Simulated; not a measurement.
# Angle-resolved view of monolayer T-TiTe2, part 3 of 3

How far below the vacuum do the levels of monolayer T-TiTe2 lie, and where along the normal do they sit?

From the literature, measured:
- Band energy, conduction band minimum at M against Fermi level: -0.08 eV (ARPES, 21.2 eV photons; MBE-grown single layer, measured above the CDW transition; Relative to Fermi level, so depends on doping and substrate charge transfer; telluride end of the alloy series). “Controlling the Charge Density Wave Transition in Single-Layer TiTe2xSe2(1–x) Alloys by Band Gap Engineering”, 2023, pmc:10786161.

DFT, PBEsol, plane-wave PAW, default files, scalar-relativistic (the session's first sound run).

So far, work function, upper face (eV): step 3 (relaxation) 5.04.

**4. Bands by layer (continued)**

Regions along c: top from 10.5 to 14.9 Å, middle from 8.4 to 10.1 Å.

States with weight above 0.08 nearest the zero at K of the zone, within the window kept, -4.8 to 5.3 eV (levels that the program groups as degenerate share a row):

| E (eV) | weight, total | weight, top | weight, middle |
| --- | --- | --- | --- |
| -3.85 | 1.00 | 0.30 | 0.18 |
| -3.64 | 2.00 | 0.52 | 0.57 |
| -2.61 | 1.00 | 0.37 | 0.08 |
| -1.86 | 2.00 | 0.49 | 0.84 |
| 0.96 | 1.00 | 0.02 | 0.87 |
| 1.25 | 2.00 | 0.14 | 1.61 |
| 2.52 | 2.00 | 0.26 | 1.36 |
| 5.27 | 1.00 | 0.31 | 0.29 |

States with weight above 0.08 nearest the zero at Γ of the zone, within the window kept, -4.8 to 5.3 eV (levels that the program groups as degenerate share a row):

| E (eV) | weight, total | weight, top | weight, middle |
| --- | --- | --- | --- |
| -4.17 | 1.00 | 0.25 | 0.45 |
| -1.62 | 2.00 | 0.25 | 1.21 |
| -1.21 | 1.00 | 0.31 | 0.21 |
| 0.40 | 2.00 | 0.06 | 1.69 |
| 0.61 | 1.00 | 0.12 | 0.59 |
| 1.09 | 2.00 | 0.71 | 0.21 |
| 3.51 | 2.00 | 0.52 | 0.84 |
| 4.33 | 1.00 | 0.32 | 0.06 |
| 4.79 | 1.00 | 0.32 | 0.06 |

States with weight above 0.08 nearest the zero at M of the zone, within the window kept, -4.8 to 5.3 eV (levels that the program groups as degenerate share a row):

| E (eV) | weight, total | weight, top | weight, middle |
| --- | --- | --- | --- |
| -3.92 | 1.00 | 0.33 | 0.16 |
| -2.24 | 1.00 | 0.22 | 0.48 |
| -1.81 | 1.00 | 0.20 | 0.42 |
| -1.69 | 1.00 | 0.30 | 0.31 |
| -0.74 | 1.00 | 0.31 | 0.19 |
| -0.06 | 1.00 | 0.11 | 0.64 |
| 1.16 | 1.00 | 0.01 | 0.96 |
| 1.46 | 1.00 | 0.02 | 0.91 |
| 3.12 | 1.00 | 0.16 | 0.60 |
| 3.18 | 1.00 | 0.21 | 0.52 |

The largest force component on a free atom is 0.112 eV/Å. The relaxation held a dispersion term that this run leaves out, so the two needn't agree; the term doesn't enter the levels. The work function differs by 0.05 eV from that of the relaxation's coarser mesh, a measure of the mesh error. At the Fermi level the DOS is 1.20 states/eV a cell, and on the broadened curves Ti 3d holds 75 % of the total there.

**5. With spin–orbit coupling**

This step: DFT, PBEsol, plane-wave PAW, default files, with spin-orbit coupling.

Spin–orbit coupling splits and shifts levels of heavy atoms, so the bands are solved again with spinors.

input.yaml

```yaml
crystal:
  lattice:
    - [3.7769999999, 0.0, 0.0]
    - [-1.8885, 3.27097795, 0.0]
    - [0.0, 0.0, 18.4153488]
  atoms:
    - { symbol: Te, position: [0.6666666667, 0.3333333333, 0.5913921372] }
    - { symbol: Ti, position: [0.0, 0.0, 0.5] }
    - { symbol: Te, position: [0.3333333333, 0.6666666667, 0.4086078628] }
kpoints:
  mp_grid: { grid: [12, 12, 1] }
  band_path:
    path:
      - [0.3333333333333, 0.3333333333333, 0.0]
      - [0.0, 0.0, 0.0]
      - [0.5, 0.0, 0.0]
      - [0.3333333333333, 0.3333333333333, 0.0]
    npoints: 20
scf:
  occupations: { method: fermi_dirac, width: 0.02 }
  n_extra_bands: 16
hamiltonian:
  xc: pbesol
  pseudopotentials: { kind: paw_fr }
output:
  forces: true
  write_potential: true
  volumetric_format: []
  fatbands: true
magnetization:
  noncollinear: true
  spin_orbit: true
```

The run is started by

```console
> dft run input.yaml --threads 2 --pin off --max-ram 4096MiB --backend cpu --events-out ev --progress --plain --runs-dir out
```

Numbers of over 12 decimals in the logs are rounded to 6 here.

The program printed:

```text
[...]
non-collinear run that drives no moment, with spin-orbit: no starting moment large enough to seed its density (crystal.atoms[].spin), no starting occupations that ask for one, no magnetisation constraint and no magnetic field, so the semilocal B_xc is pinned to zero
Crystal: 3 atoms, lattice volume = 227.512 Å³
Basis set: ecut = 420 eV, 4441 PW (Γ), exchange–correlation on 54×54×250 points (8 copies of the dense FFT grid, shifted against one another)
Bands: 60, of which v1, the nominal top of the filled ones, is band 44 counted from 1 (43 counted from 0)
Symmetry: 12 space group operations + 12 with time reversal
[...]
k-points: 19 of 144
Projection manifold: j_resolved (fully-relativistic pseudo-atomic orbitals)
[...]
SCF iter   1: F=—  HF=-16284.641871 eV  |F-HF|=—  |Δ(HF+E_count)|=         —  Δρ=1.76e-2  dr2=1.40e0  dr2_m=0.00e0 (ungated)  ethr=3.10e-3  |M|=0.00e0 ∫|m|=0.00e0 μB  |m|>n=0.0e0 m-floor=0.0e0 τ_xc=0.0e0  β_m=1.00  ⟨swp⟩=9.3  Hψ=3031  notcnv=0  defer=66
[...]
spin=Noncollinear: LDOS preconditioning applied to the charge; magnetization (m_x, m_y, m_z) channels mix plain (no charge-response kernel on spin).
SCF iter   2: F=—  HF=-16284.679451 eV  |F-HF|=—  |Δ(HF+E_count)|=   3.76e-2  Δρ=1.36e-2  dr2=1.69e0  dr2_m=0.00e0 (ungated)  ethr=3.10e-3  |M|=0.00e0 ∫|m|=0.00e0 μB  |m|>n=0.0e0 m-floor=0.0e0 τ_xc=0.0e0  β_m=0.77  ⟨swp⟩=3.5  Hψ=1281  notcnv=0  defer=144
[...]
SCF iter   8: F=-16284.272329 eV  HF=-16284.272329 eV  |F-HF|=9.29e-8  |Δ(HF+E_count)|=   1.37e-6  Δρ=2.85e-6  dr2=1.20e-8  dr2_m=0.00e0 (ungated)  ethr=2.27e-10  |M|=0.00e0 ∫|m|=0.00e0 μB  |m|>n=0.0e0 m-floor=0.0e0 τ_xc=0.0e0  ⟨swp⟩=23.8  Hψ=4735  notcnv=0
SCF 1 converged in 8 iterations: F = -16284.272329 eV  dr2 = 1.20e-8
[...]
SCF converged after 8 iterations
Magnetization: |M| = 0.0000 μB,  M = (+0.0000, +0.0000, +0.0000) μB
Absolute magnetization: 0.0000 μB (∫|m|)
  site 0: m = (+0.0000, +0.0000, +0.0000) μB, |m| = 0.0000 μB  (R = 1.14 Å)
  site 1: m = (+0.0000, +0.0000, +0.0000) μB, |m| = 0.0000 μB  (R = 1.14 Å)
  site 2: m = (+0.0000, +0.0000, +0.0000) μB, |m| = 0.0000 μB  (R = 1.14 Å)
Free energy (F): -16284.272329 eV
[...]
Internal energy: -16284.270790 eV  (E = F + TS)
E sigma→0 (E₀):  -16284.271559 eV
Entropy (-TS):   -0.001539 eV (-0.513 meV/atom)
Fermi energy:    0.328073 eV
[...]
--- Forces (eV/Å), atoms counted from 1 ---
  atom   1  Te     0.00000000     0.00000000     0.10763524
  atom   2  Ti     0.00000000     0.00000000     0.00000000
  atom   3  Te    -0.00000000    -0.00000000    -0.10763524
  max |Σ_I F_I| component: 1.16e-18 eV/Å
--- Band table (eV; the first three rows and the last of 19) ---
  k-point 0: bands = [... 40 lower, 0.7262, 0.7262, 0.7292, 0.7292, 0.9356, 0.9356, 1.1033, 1.1033, ... 12 higher]
  k-point 1: bands = [... 40 lower, 0.2374, 0.2374, 0.5164, 0.5164, 0.8330, 0.8330, 1.3754, 1.3754, ... 12 higher]
  k-point 2: bands = [... 40 lower, -0.3770, -0.3770, 0.1496, 0.1496, 0.7193, 0.7193, 1.5798, 1.5798, ... 12 higher]
  k-point 18: bands = [... 40 lower, -1.5353, -1.5353, -1.4765, -1.4765, 1.2877, 1.2877, 1.5474, 1.5474, ... 12 higher]
```

Elapsed: 3.1 min, on 2 threads of AMD EPYC 7R43, shared host; peak memory 1.3 GiB.

Numbers from this step:

```
free energy               : -16284.2723 eV
energy at zero smearing   : -16284.2716 eV
smearing term TS          : 0.001539 eV
Fermi energy              : 0.3281 eV
work function, upper face : 4.966 eV
work function, lower face : 4.966 eV
```

Electronic bands along the path, in eV, zero at the Fermi level; # counts the bands kept:

| point | #9 | #10 | #11 | #12 | #13 | #14 | #15 | #16 |
| --- | --- | --- | --- | --- | --- | --- | --- | --- |
| K | -1.86 | -1.86 | -1.80 | -1.80 | 0.96 | 0.96 | 1.22 | 1.22 |
| halfway | -1.46 | -1.46 | -0.76 | -0.76 | 0.56 | 0.56 | 1.17 | 1.17 |
| Γ | 0.40 | 0.40 | 0.40 | 0.40 | 0.61 | 0.61 | 0.78 | 0.78 |
| halfway | -0.92 | -0.92 | -0.45 | -0.45 | 0.20 | 0.20 | 1.34 | 1.34 |
| M | -1.75 | -1.75 | -0.68 | -0.68 | -0.06 | -0.06 | 1.16 | 1.16 |
| halfway | -1.91 | -1.91 | -1.62 | -1.62 | 0.63 | 0.63 | 1.24 | 1.24 |
| K | -1.86 | -1.86 | -1.80 | -1.80 | 0.96 | 0.96 | 1.22 | 1.22 |

Side by side:

| quantity | this run | base run | difference |
| --- | --- | --- | --- |
| work function, upper face (eV) | 4.9658 | 4.9912 | -0.0254 |
| work function, lower face (eV) | 4.9658 | 4.9912 | -0.0254 |

Of the bands kept, 6 cross the Fermi level on this path (spinor bands, one electron each).

**6. Density and potential on the grid**

This step: DFT, PBEsol, plane-wave PAW, default files, scalar-relativistic.

The density, the localisation function and the potential are written on the grid, to look at the bonding.

input.yaml

```yaml
crystal:
  lattice:
    - [3.7769999999, 0.0, 0.0]
    - [-1.8885, 3.27097795, 0.0]
    - [0.0, 0.0, 18.4153488]
  atoms:
    - { symbol: Te, position: [0.6666666667, 0.3333333333, 0.5913921372] }
    - { symbol: Ti, position: [0.0, 0.0, 0.5] }
    - { symbol: Te, position: [0.3333333333, 0.6666666667, 0.4086078628] }
kpoints:
  mp_grid: { grid: [12, 12, 1] }
scf:
  occupations: { method: fermi_dirac, width: 0.02 }
  n_extra_bands: 8
hamiltonian:
  xc: pbesol
  pseudopotentials: { kind: paw }
output:
  forces: true
  write_density: true
  write_potential: true
  elf: true
  volumetric_format: npy
```

The program printed:

```text
[...]
Crystal: 3 atoms, lattice volume = 227.512 Å³
Basis set: ecut = 420 eV, 4441 PW (Γ), exchange–correlation on 54×54×250 points (8 copies of the dense FFT grid, shifted against one another)
Bands: 30, of which v1, the nominal top of the filled ones, is band 22 counted from 1 (21 counted from 0)
Symmetry: 12 space group operations
[...]
k-points: 19 of 144
[...]
SCF iter   1: F=—  HF=-16278.901368 eV  |F-HF|=—  |Δ(HF+E_count)|=         —  Δρ=4.99e-3  dr2=9.81e-2  ethr=1.77e-3  ⟨swp⟩=9.3  Hψ=3007  notcnv=0  defer=1
[...]
SCF iter   8: F=-16278.890655 eV  HF=-16278.890655 eV  |F-HF|=2.66e-9  |Δ(HF+E_count)|=   2.47e-7  Δρ=2.42e-6  dr2=1.54e-8  ethr=2.27e-10  ⟨swp⟩=16.7  Hψ=4177  notcnv=0
SCF 1 converged in 8 iterations: F = -16278.890655 eV  dr2 = 1.54e-8
[...]
SCF converged after 8 iterations
Free energy (F): -16278.890655 eV
[...]
Internal energy: -16278.889028 eV  (E = F + TS)
E sigma→0 (E₀):  -16278.889841 eV
Entropy (-TS):   -0.001627 eV (-0.542 meV/atom)
Fermi energy:    0.310148 eV
[...]
--- Forces (eV/Å), atoms counted from 1 ---
  atom   1  Te     0.00000000     0.00000000     0.11212668
  atom   2  Ti    -0.00000000    -0.00000000     0.00000000
  atom   3  Te    -0.00000000    -0.00000000    -0.11212668
  max |Σ_I F_I| component: 2.31e-18 eV/Å
--- Band table (eV; the first three rows and the last of 19) ---
  k-point 0: bands = [... 18 lower, -1.3079, -0.8967, 0.7101, 0.7101, 0.9158, 1.4037, 1.4037, 3.8170, ... 4 higher]
  k-point 1: bands = [... 18 lower, -1.2939, -0.6341, 0.2355, 0.4670, 0.8134, 1.4889, 1.5755, 3.3476, ... 4 higher]
  k-point 2: bands = [... 18 lower, -1.2685, -0.8932, -0.4087, 0.0763, 0.6998, 1.5971, 1.7460, 2.7424, ... 4 higher]
  k-point 18: bands = [... 18 lower, -3.3337, -2.2991, -1.5503, -1.5503, 1.2700, 1.5629, 1.5629, 2.8318, ... 4 higher]
```

It took 9.2 s on 2 threads; peak memory 0.58 GiB.

This step gave:

| Item | Value |
| --- | --- |
| free energy | -16278.8907 eV |
| energy at zero smearing | -16278.8898 eV |
| smearing term TS | 0.001627 eV |
| Fermi energy | 0.3101 eV |
| work function, upper face | 4.991 eV |
| work function, lower face | 4.991 eV |

ELF in the ca plane at fractional y = 0.000, with atoms of Ti within 0.2 Å of it. It is the smooth field of the valence electrons, not physical close to the nuclei.

Ten even steps from '0' (0.00) to '9' (0.70), each cell a mean:
```
00000000000000001221575722210000000000000000
00000000000000123564356435643100000000000000
00000000000001368888521378887420000000000000
00000000000013699888843688899842000000000000
00000000000013799878854787799852000000000000
00000000000002589889732588898631000000000000
00000000000000246787322258765310000000000000
00000000000000012342488623431000000000000000
00000000000000000111552721210000000000000000
```
Columns run along c (18.4 Å), rows up along a (3.8 Å). Atoms in or near the plane, at fractional coordinates: Ti at (0.50, 0.00).

Electrostatic potential energy in the ca plane at fractional y = 0.000, with atoms of Ti within 0.2 Å of it. With pseudopotentials it is smooth inside the atoms' cores, unlike the true potential.

Ten even steps from '0' (-24 eV) to '9' (5 eV), each cell a mean:
```
99999999999999999986100048999999999999999999
99999999999999999987410268899999999999999999
99999999999999998877766777789999999999999999
99999999999999998657888876578999999999999999
99999999999999997556889875568999999999999999
99999999999999998767888887678999999999999999
99999999999999999888643578889999999999999999
99999999999999999987200058999999999999999999
99999999999999999986000038999999999999999999
```
Columns run along c (18.4 Å; values clipped at the 3rd and 97th percentile), rows up along a (3.8 Å). Atoms in or near the plane, at fractional coordinates: Ti at (0.50, 0.00).

Valence density in the ca plane at fractional y = 0.000, with atoms of Ti within 0.2 Å of it. It is the smooth field of the valence electrons, not physical close to the nuclei.

Ten steps, logarithmic in the rise over the least value, from '0' (0.00 × 1e0 e/Å³) to '9' (9.23 × 1e0 e/Å³), each cell a mean:
```
00000000000000000112699731110000000000000000
00000000000000001122356422210000000000000000
00000000000000011222222222221000000000000000
00000000000000012333221223321100000000000000
00000000000000012333221233332100000000000000
00000000000000012333222223321000000000000000
00000000000000001222234322211000000000000000
00000000000000001112478632110000000000000000
00000000000000000112699841100000000000000000
```
Columns run along c (18.4 Å), rows up along a (3.8 Å). Atoms in or near the plane, at fractional coordinates: Ti at (0.50, 0.00).

**7. Another try**

In this try the input is made faulty on purpose, to show what that does.

This step: DFT, PBEsol, plane-wave PAW, default files, scalar-relativistic; changed: crystal.lattice = [[1.99870153, 0.0, 0.0], [-0.99935076, 1.7309263, 0.0], [0.0, 0.0, 9.74497903]], scf.max_iter = 80.

The cell differs from the one that the last finished run ended in (a 3.777 → 1.999 Å, b 3.777 → 1.999 Å, c 18.415 → 9.745 Å).

input.yaml

```yaml
crystal:
  lattice:
    - [1.99870153, 0.0, 0.0]
    - [-0.99935076, 1.7309263, 0.0]
    - [0.0, 0.0, 9.74497903]
  atoms:
    - { symbol: Te, position: [0.6666666667, 0.3333333333, 0.5913921372] }
    - { symbol: Ti, position: [0.0, 0.0, 0.5] }
    - { symbol: Te, position: [0.3333333333, 0.6666666667, 0.4086078628] }
kpoints:
  mp_grid: { grid: [12, 12, 1] }
scf:
  occupations: { method: fermi_dirac, width: 0.02 }
  n_extra_bands: 8
  max_iter: 80
hamiltonian:
  xc: pbesol
  pseudopotentials: { kind: paw }
output:
  forces: true
  write_potential: true
  volumetric_format: []
  dos:
    projected: true
    de: 0.05
    e_range: [-30, 12]
    method: { smearing: { sigma: 0.12, scheme: gaussian } }
```

The program printed:

```text
[...]
Crystal: 3 atoms, lattice volume = 33.714 Å³
Basis set: ecut = 420 eV, 675 PW (Γ), exchange–correlation on 30×30×144 points (8 copies of the dense FFT grid, shifted against one another)
Bands: 30, of which v1, the nominal top of the filled ones, is band 22 counted from 1 (21 counted from 0)
Symmetry: 12 space group operations
[...]
k-points: 19 of 144
[...]
SCF iter   1: F=—  HF=-20415.991075 eV  |F-HF|=—  |Δ(HF+E_count)|=         —  Δρ=4.32e0  dr2=7.82e3  ethr=1.77e-3  ⟨swp⟩=65.8  Hψ=22619  notcnv=1  defer=73
[...]
SCF iter  19: F=-16065.971202 eV  HF=-16065.971202 eV  |F-HF|=8.04e-10  |Δ(HF+E_count)|=   1.01e-7  Δρ=3.20e-6  dr2=1.60e-9  ethr=2.27e-10  ⟨swp⟩=106.3  Hψ=15881  notcnv=0
SCF 1 converged in 19 iterations: F = -16065.971202 eV  dr2 = 1.60e-9
[...]
WARN: The output density's exchange-correlation potential varies sharply where the density is thin. Do not read a vacuum level from v_tot or v_xc, or from such a field of the output density. On a cell that repeats whose density bears no net charge and no dipole along the vacuum's axis use v_es (v_loc + v_h of the components); under efield.dipole_correction with no amplitude use v_es + v_field, which holds any externa [...]
SCF converged after 19 iterations
Free energy (F): -16065.971202 eV
[...]
Internal energy: -16065.967569 eV  (E = F + TS)
E sigma→0 (E₀):  -16065.969385 eV
Entropy (-TS):   -0.003633 eV (-1.211 meV/atom)
Fermi energy:    26.703509 eV
[...]
--- Forces (eV/Å), atoms counted from 1 ---
  atom   1  Te    -0.00000000    -0.00000000   196.12888759
  atom   2  Ti     0.00000000    -0.00000000     0.00000000
  atom   3  Te     0.00000000     0.00000000  -196.12888759
  max |Σ_I F_I| component: 2.96e-16 eV/Å
--- Band table (eV; the first three rows and the last of 19) ---
  k-point 0: bands = [... 18 lower, 17.0980, 20.6412, 24.2291, 26.2314, 26.2314, 26.2540, 29.9907, 34.7017, ... 4 higher]
  k-point 1: bands = [... 18 lower, 17.4110, 21.3836, 24.3405, 25.8026, 26.0758, 26.7591, 30.2488, 35.0963, ... 4 higher]
  k-point 2: bands = [... 18 lower, 18.2964, 21.4013, 24.6371, 25.5187, 26.1822, 28.0973, 31.0304, 35.7714, ... 4 higher]
  k-point 18: bands = [... 18 lower, 18.7344, 23.2142, 23.2142, 23.7925, 24.9843, 30.2933, 30.2933, 35.8535, ... 4 higher]
```

Wall time 7.6 s (2 threads); peak memory 0.36 GiB.

Residual by cycle:

cycle, log10 residual and a bar from the least value:
```
        1        3.9 ##############################
        3        3.7 #############################
        4        2.4 ##########################
        6        1.1 #######################
        8        0.4 ######################
        9       -0.8 ###################
       11       -1.2 ##################
       12       -1.6 #################
       14       -2.7 ##############
       16       -5.5 ########
       17       -6.1 ######
       19       -8.8
```

The run finished. A setting was moved off its sound value on purpose, so it serves as a test and not as the result.

The fault put into the input: a lattice far too small (crystal.lattice).

Side by side:

| quantity | this run | sound run | difference |
| --- | --- | --- | --- |
| free energy (eV) | -16065.97 | -16278.89 | 213 |
| energy at zero smearing (eV) | -16065.97 | -16278.89 | 213 |
| smearing term TS (eV) | 0.0036330 | 0.0016266 | 0.00201 |
| Fermi energy (eV) | 26.704 | 0.31015 | 26.4 |
| gap by band count (eV) | -2.8366 | -0.45642 | -2.38 |
| share of occupied states in no projected shell (of the occupied states in the window) | 0.0549 | 0.012 | 0.0429 |
| DOS at the Fermi level (states/eV/cell) | 1.6937 | 1.203 | 0.491 |
| work function, upper face (eV) | 4.1304 | 4.9912 | -0.861 |
| work function, lower face (eV) | 4.1304 | 4.9912 | -0.861 |

One result that differs is the gap by band count, -2.84 eV against -0.456 eV.

**8. Results**

| Item | Value |
| --- | --- |
| work function | 4.99 eV |

The Fermi level of monolayer T-TiTe2 lies 4.99 eV below the vacuum. At 21.2 eV the valence spectrum has its highest listed peaks within 10.8 eV at 1.8 eV (Te 5p) and 3.7 eV (Te 5p). At 1486.7 eV the valence spectrum has its highest listed peaks within 13 eV at 1.8 eV (Te 5p), 3.7 eV (Te 5p) and 10.5 eV (Te 5s). The shell named is the one with most of the intensity, cross sections included, not always the one with most states there. In the main run, from 1486.7 eV towards hard X-rays the Te 5s share grows by 10 points, as its cross section falls more slowly with photon energy than those of the shells it gains on. With spin-orbit coupling on, the work function moves from 4.99 to 4.97 eV. No difference from the measured values is worked out, since they weren't matched one to one with these outputs. The in-plane lattice is the parent's, not this functional's own. Small or evenly spaced maxima in the DOS and spectra can be ripples of the k-mesh.

[Logs are printed without paths, hosts, clocks, repeated set-up lines and the standing remarks that a program may print on its own settings, such as how far it seeks lower states.]

[Hosts, paths, dates, database ids (printed as entryN), source tags and the programs' standing remarks are cut or masked in the printed files.]

[Maps of the electrostatic potential energy from the program leave out the sawtooth potential of an applied field or a dipole correction, so their vacuum need not be flat; work functions include it.]
